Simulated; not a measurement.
**Charge state +2 of Nb_Al in AlN (P6_3mc)**

How does the lattice of AlN (P6_3mc) respond to Nb_Al at charge +2, and which states lie at the filling edge? The model is a cell of 72 host atoms with 1 Al taken out and 1 Nb put in.

Main program and level: unnamed code; plane-wave PAW DFT, r2SCAN; relaxation and single points of a defect supercell at fixed charge in a uniform background.

## Step 1: The starting structure

The cell holds 72 atoms: 35 Al, 36 N and 1 Nb. Cell: a = 9.320 Å, b = 9.320 Å, c = 9.956 Å, α = 90.0°, β = 90.0°, γ = 120.0°. It derives from AlN (space group P6_3mc). Nearest the centre at fractional (0.444, 0.556, 0.500): Nb34 at 0.00 Å, N11 at 1.89 Å, N43 at 1.89 Å, N35 at 1.89 Å, N40 at 1.90 Å, Al9 at 3.07 Å, Al13 at 3.07 Å, Al41 at 3.07 Å. The cell carries charge +2.

Coordinates:

```xyz
72
Lattice="9.3196 0.0000 0.0000 -4.6598 8.0710 0.0000 0.0000 0.0000 9.9565" Properties=species:S:1:pos:R:3 pbc="T T T"
Al    1.5533    0.8968    2.4852
Al    0.0000    1.7936    4.9743
N     1.5533    0.8968    4.3848
N     0.0000    1.7936    1.8957
Al    1.5533    0.8968    7.4634
Al    0.0000    1.7936    9.9525
N     1.5533    0.8968    9.3631
N     0.0000    1.7936    6.8739
Al    0.0000    3.5871    2.4852
Al   -1.5533    4.4839    4.9743
N     0.0000    3.5871    4.3848
N    -1.5533    4.4839    1.8957
Al    0.0000    3.5871    7.4634
Al   -1.5533    4.4839    9.9525
N     0.0000    3.5871    9.3631
N    -1.5533    4.4839    6.8739
Al   -1.5533    6.2774    2.4852
Al   -3.1065    7.1742    4.9743
N    -1.5533    6.2774    4.3848
N    -3.1065    7.1742    1.8957
Al   -1.5533    6.2774    7.4634
Al   -3.1065    7.1742    9.9525
N    -1.5533    6.2774    9.3631
N    -3.1065    7.1742    6.8739
Al    4.6598    0.8968    2.4852
Al    3.1065    1.7936    4.9743
N     4.6598    0.8968    4.3848
N     3.1065    1.7936    1.8957
Al    4.6598    0.8968    7.4634
Al    3.1065    1.7936    9.9525
N     4.6598    0.8968    9.3631
N     3.1065    1.7936    6.8739
Al    3.1065    3.5871    2.4852
Nb    1.5533    4.4839    4.9743
N     3.1065    3.5871    4.3848
N     1.5533    4.4839    1.8957
Al    3.1065    3.5871    7.4634
Al    1.5533    4.4839    9.9525
N     3.1065    3.5871    9.3631
N     1.5533    4.4839    6.8739
Al    1.5533    6.2774    2.4852
Al    0.0000    7.1742    4.9743
N     1.5533    6.2774    4.3848
N     0.0000    7.1742    1.8957
Al    1.5533    6.2774    7.4634
Al    0.0000    7.1742    9.9525
N     1.5533    6.2774    9.3631
N     0.0000    7.1742    6.8739
Al    7.7663    0.8968    2.4852
Al    6.2130    1.7936    4.9743
N     7.7663    0.8968    4.3848
N     6.2130    1.7936    1.8957
Al    7.7663    0.8968    7.4634
Al    6.2130    1.7936    9.9525
N     7.7663    0.8968    9.3631
N     6.2130    1.7936    6.8739
Al    6.2130    3.5871    2.4852
Al    4.6598    4.4839    4.9743
N     6.2130    3.5871    4.3848
N     4.6598    4.4839    1.8957
Al    6.2130    3.5871    7.4634
Al    4.6598    4.4839    9.9525
N     6.2130    3.5871    9.3631
N     4.6598    4.4839    6.8739
Al    4.6598    6.2774    2.4852
Al    3.1065    7.1742    4.9743
N     4.6598    6.2774    4.3848
N     3.1065    7.1742    1.8957
Al    4.6598    6.2774    7.4634
Al    3.1065    7.1742    9.9525
N     4.6598    6.2774    9.3631
N     3.1065    7.1742    6.8739
```

The host's dielectric constants go in as inputs: (4.49, 4.49, 4.72) for the electrons alone, (8.15, 8.15, 9.65) with the ions, computed on the host (DFPT, PBEsol, on the r2SCAN cell), and a cell off the functional's own equilibrium shifts the ionic part.

The cell's shortest repeat is 9.3 Å.

## Step 2: Geometry, r2SCAN

Each atom starts 0.05 Å or so off its site in a random direction: a symmetric start keeps its symmetry, and would miss off-centre moves and Jahn–Teller distortions. Forces are taken at one point at (¼, ¼, ¼). The cell holds 2 electrons fewer than the neutral one, with a uniform background that keeps it neutral on the whole.

Contents of qp2.relax/input.yaml:

```yaml
crystal:
  lattice:
    - [9.31956554, 9.0e-08, 0.0]
    - [-4.65978284, 8.07098046, 0.0]
    - [0.0, 0.0, 9.95647772]
  atoms:
    - { symbol: Al, position: [0.22222222, 0.11111111, 0.24960167] }
    - { symbol: Al, position: [0.11111111, 0.22222222, 0.49960167] }
    - { symbol: "N", position: [0.22222222, 0.11111111, 0.44039833] }
    - { symbol: "N", position: [0.11111111, 0.22222222, 0.19039833] }
    - { symbol: Al, position: [0.22222222, 0.11111111, 0.74960167] }
    - { symbol: Al, position: [0.11111111, 0.22222222, 0.99960167] }
    - { symbol: "N", position: [0.22222222, 0.11111111, 0.94039833] }
    - { symbol: "N", position: [0.11111111, 0.22222222, 0.69039833] }
    - { symbol: Al, position: [0.22222222, 0.44444444, 0.24960167] }
    - { symbol: Al, position: [0.11111111, 0.55555556, 0.49960167] }
    - { symbol: "N", position: [0.22222222, 0.44444444, 0.44039833] }
    - { symbol: "N", position: [0.11111111, 0.55555556, 0.19039833] }
    - { symbol: Al, position: [0.22222222, 0.44444444, 0.74960167] }
    - { symbol: Al, position: [0.11111111, 0.55555556, 0.99960167] }
    - { symbol: "N", position: [0.22222222, 0.44444444, 0.94039833] }
    - { symbol: "N", position: [0.11111111, 0.55555556, 0.69039833] }
    - { symbol: Al, position: [0.22222222, 0.77777778, 0.24960167] }
    - { symbol: Al, position: [0.11111111, 0.88888889, 0.49960167] }
    - { symbol: "N", position: [0.22222222, 0.77777778, 0.44039833] }
    - { symbol: "N", position: [0.11111111, 0.88888889, 0.19039833] }
    - { symbol: Al, position: [0.22222222, 0.77777778, 0.74960167] }
    - { symbol: Al, position: [0.11111111, 0.88888889, 0.99960167] }
    - { symbol: "N", position: [0.22222222, 0.77777778, 0.94039833] }
    - { symbol: "N", position: [0.11111111, 0.88888889, 0.69039833] }
    - { symbol: Al, position: [0.55555556, 0.11111111, 0.24960167] }
    - { symbol: Al, position: [0.44444444, 0.22222222, 0.49960167] }
    - { symbol: "N", position: [0.55555556, 0.11111111, 0.44039833] }
    - { symbol: "N", position: [0.44444444, 0.22222222, 0.19039833] }
    - { symbol: Al, position: [0.55555556, 0.11111111, 0.74960167] }
    - { symbol: Al, position: [0.44444444, 0.22222222, 0.99960167] }
    - { symbol: "N", position: [0.55555556, 0.11111111, 0.94039833] }
    - { symbol: "N", position: [0.44444444, 0.22222222, 0.69039833] }
    - { symbol: Al, position: [0.55555556, 0.44444444, 0.24960167] }
    - { symbol: Nb, position: [0.44444444, 0.55555556, 0.49960167] }
    - { symbol: "N", position: [0.55555556, 0.44444444, 0.44039833] }
    - { symbol: "N", position: [0.44444444, 0.55555556, 0.19039833] }
    - { symbol: Al, position: [0.55555556, 0.44444444, 0.74960167] }
    - { symbol: Al, position: [0.44444444, 0.55555556, 0.99960167] }
    - { symbol: "N", position: [0.55555556, 0.44444444, 0.94039833] }
    - { symbol: "N", position: [0.44444444, 0.55555556, 0.69039833] }
    - { symbol: Al, position: [0.55555556, 0.77777778, 0.24960167] }
    - { symbol: Al, position: [0.44444444, 0.88888889, 0.49960167] }
    - { symbol: "N", position: [0.55555556, 0.77777778, 0.44039833] }
    - { symbol: "N", position: [0.44444444, 0.88888889, 0.19039833] }
    - { symbol: Al, position: [0.55555556, 0.77777778, 0.74960167] }
    - { symbol: Al, position: [0.44444444, 0.88888889, 0.99960167] }
    - { symbol: "N", position: [0.55555556, 0.77777778, 0.94039833] }
    - { symbol: "N", position: [0.44444444, 0.88888889, 0.69039833] }
    - { symbol: Al, position: [0.88888889, 0.11111111, 0.24960167] }
    - { symbol: Al, position: [0.77777778, 0.22222222, 0.49960167] }
    - { symbol: "N", position: [0.88888889, 0.11111111, 0.44039833] }
    - { symbol: "N", position: [0.77777778, 0.22222222, 0.19039833] }
    - { symbol: Al, position: [0.88888889, 0.11111111, 0.74960167] }
    - { symbol: Al, position: [0.77777778, 0.22222222, 0.99960167] }
    - { symbol: "N", position: [0.88888889, 0.11111111, 0.94039833] }
    - { symbol: "N", position: [0.77777778, 0.22222222, 0.69039833] }
    - { symbol: Al, position: [0.88888889, 0.44444444, 0.24960167] }
    - { symbol: Al, position: [0.77777778, 0.55555556, 0.49960167] }
    - { symbol: "N", position: [0.88888889, 0.44444444, 0.44039833] }
    - { symbol: "N", position: [0.77777778, 0.55555556, 0.19039833] }
    - { symbol: Al, position: [0.88888889, 0.44444444, 0.74960167] }
    - { symbol: Al, position: [0.77777778, 0.55555556, 0.99960167] }
    - { symbol: "N", position: [0.88888889, 0.44444444, 0.94039833] }
    - { symbol: "N", position: [0.77777778, 0.55555556, 0.69039833] }
    - { symbol: Al, position: [0.88888889, 0.77777778, 0.24960167] }
    - { symbol: Al, position: [0.77777778, 0.88888889, 0.49960167] }
    - { symbol: "N", position: [0.88888889, 0.77777778, 0.44039833] }
    - { symbol: "N", position: [0.77777778, 0.88888889, 0.19039833] }
    - { symbol: Al, position: [0.88888889, 0.77777778, 0.74960167] }
    - { symbol: Al, position: [0.77777778, 0.88888889, 0.99960167] }
    - { symbol: "N", position: [0.88888889, 0.77777778, 0.94039833] }
    - { symbol: "N", position: [0.77777778, 0.88888889, 0.69039833] }
  host:
    repeats: [3, 3, 2]
    atoms:
      - { symbol: Al, position: [0.66666667, 0.33333333, 0.49920333] }
      - { symbol: Al, position: [0.33333333, 0.66666667, 0.99920333] }
      - { symbol: "N", position: [0.66666667, 0.33333333, 0.88079667] }
      - { symbol: "N", position: [0.33333333, 0.66666667, 0.38079667] }
total_charge: 2
basis:
  ecutwfc: 500
  xc_grid: 2
hamiltonian:
  xc: r2scan
  pseudopotentials: { kind: paw, paw: { folder: soft_1 } }
kpoints:
  mp_grid: { grid: [1, 1, 1], shift: [0.25, 0.25, 0.25] }
scf:
  occupations: { method: fixed }
  max_iter: 60
output:
  forces: true
  charged_corrections:
    epsilon: [4.49, 4.49, 4.72]
    static_epsilon: [8.15, 8.15, 9.65]
    defect_position: [0.444444, 0.555556, 0.499602]
relax:
  f_tol: 0.02
  max_steps: 80
  random_displacement: { amplitude: 0.05, seed: 2961 }
checkpoint:
  write: "../qp2.relax.run"
  compress: false
  write_wavefunctions: true
  write_every: 100000
```

Started as:

```sh
> dft run input.yaml --threads 4 --pin off --max-ram 15073MiB --backend cpu --events-out ev --progress --plain --runs-dir out
```

Numbers of over 12 decimals in the logs are rounded to 6 here.

The log of the run:

```text
[... repeated set-up lines and file paths are left out, and long positions are rounded to six places ...]
Engine: dft, x86_64-unknown-linux-gnu
Pseudopotentials: kind: paw
Pseudopotential: Al, paw, valence charge 3, recommended cutoff 500 eV (meta_gga), soft_1/Al.paw
Pseudopotential: N, paw, valence charge 5, recommended cutoff 500 eV (meta_gga), soft_1/N.paw
Pseudopotential: Nb, paw, valence charge 13, recommended cutoff 500 eV (meta_gga), soft_1/Nb.paw
Functional definition: r2SCAN
  parameter k0 = 0.174
  parameter k1 = 0.065
  parameter a1 = 4.9479
  exchange = r2scan_x(k0 = k0, k1 = k1, a1 = a1)
  correlation = r2scan_c
Crystal: 72 atoms, lattice volume = 748.907 Å³
Basis set: ecut = 500 eV, 18913 PW (Γ), exchange–correlation on 144×144×150 points (8 copies of the dense FFT grid, shifted against one another)
Bands: 220, of which v1, the nominal top of the filled ones, is band 148 counted from 1 (147 counted from 0)
Symmetry: 1 space group operations
k-points: 1
Non-local potential: Al, projectors of the file, l = 0: 2, l = 1: 2, l = 2: 1
Non-local potential: N, projectors of the file, l = 0: 2, l = 1: 2, l = 2: 1
Non-local potential: Nb, projectors of the file, l = 0: 3, l = 1: 2, l = 2: 2, l = 3: 1
PAW form: soft (Blöchl's): semilocal exchange-correlation on the pseudo side does not see the compensation charge
PAW frozen core: Al, regenerated for the run's functional (the file was generated under x = pbe(κ = 0.804, μ = 0.219515), c = pbe(β = 0.066725))
PAW frozen core: N, regenerated for the run's functional (the file was generated under x = pbe(κ = 0.804, μ = 0.219515), c = pbe(β = 0.066725))
PAW frozen core: Nb, regenerated for the run's functional (the file was generated under x = pbe(κ = 0.804, μ = 0.219515), c = pbe(β = 0.066725))
PAW one-centre angular grid: Al, 302 points (default); XC on 160 Gauss nodes
PAW one-centre angular grid: N, 302 points (default); XC on 160 Gauss nodes
PAW one-centre angular grid: Nb, 590 points (default); XC on 160 Gauss nodes
Initial density: superposition of atomic densities (chi_scale 0.1, normalization cell, long waves kept (reshape's long-wave potential 0.27 eV rms))
Initial wavefunctions: pseudopotential atomic-orbital guess
Functional: x = r2scan, c = r2scan; τ floored in thin density (d = 2e-4 eV/Å³)
SCF iter   1: F=—  HF=-37505.427982 eV  |F-HF|=—  |Δ(HF+E_count)|=         —  Δρ=1.42e-1  dr2=1.84e2  dr2_τ=2.06e1  ethr=3.10e-3  ⟨swp⟩=4.0  Hψ=708  notcnv=0  defer=70
preconditioner: auto → Resta (q_TF=auto, 2.337 Å⁻¹)  ε∞=3.3  [insulator: Δε(μ)=4.425 eV  Ē_g=15.024 eV  n_scr=162 (ndim 8)  ℏωp=23.0 eV  f_vac=0.000  ε∞_Penn≈3.3]
SCF iter   2: F=—  HF=-37459.128246 eV  |F-HF|=—  |Δ(HF+E_count)|=    4.63e1  Δρ=4.85e-2  dr2=1.29e1  dr2_τ=4.57e0  ethr=3.10e-3  ⟨swp⟩=4.0  Hψ=526  notcnv=0  defer=70
SCF iter   3: F=—  HF=-37462.903319 eV  |F-HF|=—  |Δ(HF+E_count)|=    3.78e0  Δρ=2.55e-2  dr2=3.43e0  dr2_τ=2.67e-1  ethr=3.10e-3  ⟨swp⟩=4.0  Hψ=383  notcnv=0  defer=70
SCF iter   4: F=—  HF=-37463.368672 eV  |F-HF|=—  |Δ(HF+E_count)|=   4.65e-1  Δρ=9.81e-3  dr2=9.85e-1  dr2_τ=1.97e-1  ethr=1.16e-3  ⟨swp⟩=3.0  Hψ=306  notcnv=0  defer=70
SCF iter   5: F=—  HF=-37463.206247 eV  |F-HF|=—  |Δ(HF+E_count)|=   1.62e-1  Δρ=1.67e-3  dr2=1.43e-2  dr2_τ=2.90e-3  ethr=3.33e-4  ⟨swp⟩=3.0  Hψ=304  notcnv=0  defer=70
SCF iter   6: F=—  HF=-37463.207442 eV  |F-HF|=—  |Δ(HF+E_count)|=   1.19e-3  Δρ=5.06e-4  dr2=1.45e-3  dr2_τ=1.81e-4  ethr=4.84e-6  ⟨swp⟩=2.0  Hψ=296  notcnv=0  defer=70
SCF iter   7: F=—  HF=-37463.207430 eV  |F-HF|=—  |Δ(HF+E_count)|=   1.14e-5  Δρ=1.36e-4  dr2=1.42e-4  dr2_τ=1.84e-5  ethr=4.91e-7  ⟨swp⟩=2.0  Hψ=303  notcnv=0  defer=70
SCF iter   8: F=—  HF=-37463.207418 eV  |F-HF|=—  |Δ(HF+E_count)|=   1.29e-5  Δρ=4.37e-5  dr2=1.32e-5  dr2_τ=2.21e-6  ethr=4.79e-8  ⟨swp⟩=2.0  Hψ=297  notcnv=0  defer=70
SCF iter   9: F=-37463.207415 eV  HF=-37463.207416 eV  |F-HF|=5.49e-7  |Δ(HF+E_count)|=   1.52e-6  Δρ=1.32e-5  dr2=1.22e-6  dr2_τ=1.49e-7  ethr=3.38e-9  ⟨swp⟩=3.0  Hψ=520  notcnv=0
SCF 1 converged in 9 iterations: F = -37463.207415 eV  dr2 = 1.22e-6
  greatest PAW one-centre occupation: 1.001 electrons in one spin orbital (limit 2), on the Nb atom at site 33 (counted from 0), in its partial waves of l = 0
relax step   1: F+E_penalty+E_count = -37463.20741546 eV  Δ(F+E_penalty+E_count) = +0.000e0 eV  max|allowed force component| = 3.121e0 eV/Å  Δτ_max = 0.0000 Å  (9 SCF iters, dr2 threshold 1.00e-5 eV, accepted)
[... the SCF cycles and remarks between the steps are left out from here to the last step ...]
relax step   2: F+E_penalty+E_count = -37465.51233822 eV  Δ(F+E_penalty+E_count) = -2.305e0 eV  max|allowed force component| = 1.504e0 eV/Å  Δτ_max = 0.1019 Å  (6 SCF iters, dr2 threshold 1.00e-4 eV, accepted)
relax step   3: F+E_penalty+E_count = -37466.20452973 eV  Δ(F+E_penalty+E_count) = -6.922e-1 eV  max|allowed force component| = 2.894e-1 eV/Å  Δτ_max = 0.0603 Å  (6 SCF iters, dr2 threshold 1.00e-4 eV, accepted)
relax step   4: F+E_penalty+E_count = -37466.22292754 eV  Δ(F+E_penalty+E_count) = -1.840e-2 eV  max|allowed force component| = 4.652e-2 eV/Å  Δτ_max = 0.0148 Å  (5 SCF iters, dr2 threshold 5.23e-6 eV, accepted)
relax step   5: F+E_penalty+E_count = -37466.22201461 eV  Δ(F+E_penalty+E_count) = +9.129e-4 eV  max|allowed force component| = 9.276e-2 eV/Å  Δτ_max = 0.0083 Å  (7 SCF iters, rejected (line search))
SCF iter   1: F=—  HF=-37466.222983 eV  |F-HF|=—  |Δ(HF+E_count)|=         —  Δρ=4.53e-4  dr2=1.28e-3  dr2_τ=7.56e-3  ethr=4.65e-6  ⟨swp⟩=5.0  Hψ=431  notcnv=0  defer=70
SCF iter   2: F=—  HF=-37466.224001 eV  |F-HF|=—  |Δ(HF+E_count)|=   1.02e-3  Δρ=2.61e-4  dr2=3.99e-4  dr2_τ=1.86e-5  ethr=4.31e-7  ⟨swp⟩=2.0  Hψ=378  notcnv=0  defer=70
SCF iter   3: F=—  HF=-37466.223958 eV  |F-HF|=—  |Δ(HF+E_count)|=   4.38e-5  Δρ=6.78e-5  dr2=3.24e-5  dr2_τ=7.63e-6  ethr=1.35e-7  ⟨swp⟩=2.0  Hψ=298  notcnv=0  defer=67
SCF iter   4: F=—  HF=-37466.223409 eV  |F-HF|=—  |Δ(HF+E_count)|=   5.49e-4  Δρ=2.30e-5  dr2=2.77e-6  dr2_τ=3.17e-7  ethr=1.10e-8  ⟨swp⟩=2.0  Hψ=297  notcnv=0  defer=67
SCF iter   5: F=—  HF=-37466.223410 eV  |F-HF|=—  |Δ(HF+E_count)|=   9.89e-7  Δρ=8.46e-6  dr2=6.29e-7  dr2_τ=9.68e-8  ethr=9.35e-10  ⟨swp⟩=2.0  Hψ=297  notcnv=0  defer=67
SCF iter   6: F=-37466.223410 eV  HF=-37466.223410 eV  |F-HF|=5.00e-8  |Δ(HF+E_count)|=   6.39e-9  Δρ=2.99e-6  dr2=8.31e-8  dr2_τ=1.33e-8  ethr=3.38e-11  ⟨swp⟩=2.0  Hψ=669  notcnv=0
SCF 6 converged in 6 iterations: F = -37466.223410 eV  dr2 = 8.31e-8
relax step   6: F+E_penalty+E_count = -37466.22340992 eV  Δ(F+E_penalty+E_count) = -4.824e-4 eV  max|allowed force component| = 8.271e-3 eV/Å  Δτ_max = 0.0033 Å  (6 SCF iters, accepted)
NSCF: frozen V_eff on 1 k-points
the band table was solved once a step of the walk had ended and its energy, with any forces and stress, was formed, with the checks that follow a solve (1231 applications of the Hamiltonian). They found nothing against the state; [...]
iter 1 solved again at ethr=2.82e-11 eV; its pass at ethr=3.10e-3 eV (dr2=8.33e-8 eV) is discarded
SCF iter   1: F=—  HF=-37466.223410 eV  |F-HF|=—  |Δ(HF+E_count)|=         —  Δρ=2.99e-6  dr2=8.32e-8  dr2_τ=1.34e-8  ethr=2.82e-11  ⟨swp⟩=1.0  Hψ=610  notcnv=0
SCF iter   2: F=-37466.223410 eV  HF=-37466.223410 eV  |F-HF|=7.28e-11  |Δ(HF+E_count)|=   1.18e-8  Δρ=1.12e-6  dr2=1.08e-8  dr2_τ=2.74e-9  ethr=2.81e-11  ⟨swp⟩=3.0  Hψ=520  notcnv=0
SCF 7 converged in 2 iterations: F = -37466.223410 eV  dr2 = 1.08e-8
NSCF: frozen V_eff on 1 k-points
the band table was solved once a step of the walk had ended and its energy, with any forces and stress, was formed, with the checks that follow a solve (783 applications of the Hamiltonian). They found nothing against the state; [...]
SCF converged after 2 iterations
Free energy (F): -37466.223410 eV
Harris-Foulkes:  -37466.223410 eV  (|F-HF|=7.28e-11)
Internal energy: -37466.223410 eV  (E = F + TS)
E sigma→0 (E₀):  -37466.223410 eV
Fermi energy:    6.984055 eV
--- Per-component energies (eV) ---
  E_band       = 239.889169
  E_kinetic    = 6003.882306
  E_local      = -8963.145512  (includes V_loc(G=0)·N_el)
  E_nonlocal   = 1649.321258
  E_hartree    = 3360.630114
  E_xc         = -3573.795103
  E_vxc        = -4410.000575  (∫ρ·V_xc dr)
  E_paw        = -24400.799501  (= ΣΔE_a)
  E_vpaw       = -998.996620  (= ΣTr[D̂ρ^β])
  E_aug_tail   = 0.000507  (compensation charges beyond the density's cutoff)
  E_vtau       = 237.567216  (kinetic-family band-sum trace: ∫τ·v_τ [+ j·A + Jᵃ·Aᵃ] dr)
  E_ewald      = -11538.956932
  E_core_change = -3.360547  (= ΣΔE_core)
  E_smearing   = -0.000000  (= −TS)
  E_closure    = -0.000000  (closes the sum)
  E_deformation_potential = 35.072985  (in the stress; not in F)
  Σ components = -37466.223410   (vs F -37466.223410, Δ=0.00e0)
--- Forces (eV/Å), atoms counted from 1 ---
  atom   1  Al    -0.00129110     0.00035245    -0.00044952
  atom   2  Al     0.00021190    -0.00174887     0.00048030
  [... 6 atoms left out ...]
  atom   9  Al    -0.00030100    -0.00095662     0.00020821
  [... 1 atom left out ...]
  atom  11  N     -0.00120554    -0.00135646    -0.00276667
  [... 1 atom left out ...]
  atom  13  Al    -0.00040121    -0.00160850    -0.00275417
  [... 20 atoms left out ...]
  atom  34  Nb     0.00827786    -0.00334644     0.00025189
  atom  35  N      0.00003262     0.00273022     0.00118573
  [... 1 atom left out ...]
  atom  37  Al     0.00012218     0.00028623    -0.00041928
  [... 2 atoms left out ...]
  atom  40  N     -0.00001899    -0.00133380    -0.00537096
  atom  41  Al     0.00071870    -0.00167929     0.00216431
  [... 1 atom left out ...]
  atom  43  N     -0.00009591     0.00256933    -0.00288707
  [... 1 atom left out ...]
  atom  45  Al     0.00173256     0.00185160    -0.00214253
  [... 27 atoms left out ...]
  max |Σ_I F_I| component: 2.13e-2 eV/Å
--- Charged-cell corrections in eV (Makov–Payne, q = +2.000 e, ε = [8.150, 8.150, 9.650]) ---
  F (periodic)     = -37466.223410  (uncorrected; the corrections below are reported, never added to it)
  E_corr1          = +1.051110  (monopole, q²α_M/2ε̄L, of the cell on which ε is isotropic)
  F Makov-Payne    = -37465.172300  (F + E_corr1; no measured alignment; for a localised charge, not one spread in a band: unchecked)
  no potential alignment in this run, which stands beside a crystal: run the host's input off dft write-host-input, and read the two finished runs by dft place-levels (neither reads a slab, a wire or a sheet, whose cell leaves a vacuum)
--- Band table (eV) ---
  k-point 0: bands = ["-49.3453", "-24.9047", "-24.8981", "-24.8682", [... 212 left out ...] "18.0367", "18.0550", "18.0879", "18.1537"]
--- Relaxed structure (6 steps of the walk, 5 accepted, 0 SCFs on fresh bases) ---
  F+E_penalty+E_count = -37466.22340992 eV   max|allowed force component| = 8.271e-3 eV/Å
  atoms:
    - { symbol: Al, position: [0.222070, 0.110567, 0.249431] }
    - { symbol: Al, position: [0.105924, 0.214955, 0.501674] }
    [... 6 atoms left out ...]
    - { symbol: Al, position: [0.218134, 0.442568, 0.242186] }
    [... 1 atom left out ...]
    - { symbol: N, position: [0.215356, 0.441845, 0.438588] }
    [... 1 atom left out ...]
    - { symbol: Al, position: [0.215343, 0.441028, 0.754796] }
    [... 20 atoms left out ...]
    - { symbol: Nb, position: [0.444971, 0.555402, 0.495371] }
    - { symbol: N, position: [0.559565, 0.440721, 0.438548] }
    [... 1 atom left out ...]
    - { symbol: Al, position: [0.559432, 0.440942, 0.754881] }
    [... 2 atoms left out ...]
    - { symbol: N, position: [0.445046, 0.555481, 0.691423] }
    - { symbol: Al, position: [0.557795, 0.782262, 0.242197] }
    [... 1 atom left out ...]
    - { symbol: N, position: [0.558510, 0.785047, 0.438657] }
    [... 1 atom left out ...]
    - { symbol: Al, position: [0.559400, 0.785076, 0.754797] }
    [... 27 atoms left out ...]
```

It took 39 s on 4 threads of Intel Xeon 6975P-C (Granite Rapids), shared host; peak memory 1.7 GiB.

(Part 1 of 2 ends here.)

[Logs are printed without paths, hosts, clocks, repeated set-up lines and the standing remarks that a program may print on its own settings, such as how far it seeks lower states.]

[Hosts, paths, dates, database ids (printed as entryN), source tags and the programs' standing remarks are cut or masked in the printed files.]

[A defect's name tells the site on which it was built; relaxed atoms can leave that site.]

[For some hosts the program warned that the k-mesh of the response run may be too coarse for force constants and the static dielectric constant; such warnings are not shown here.]
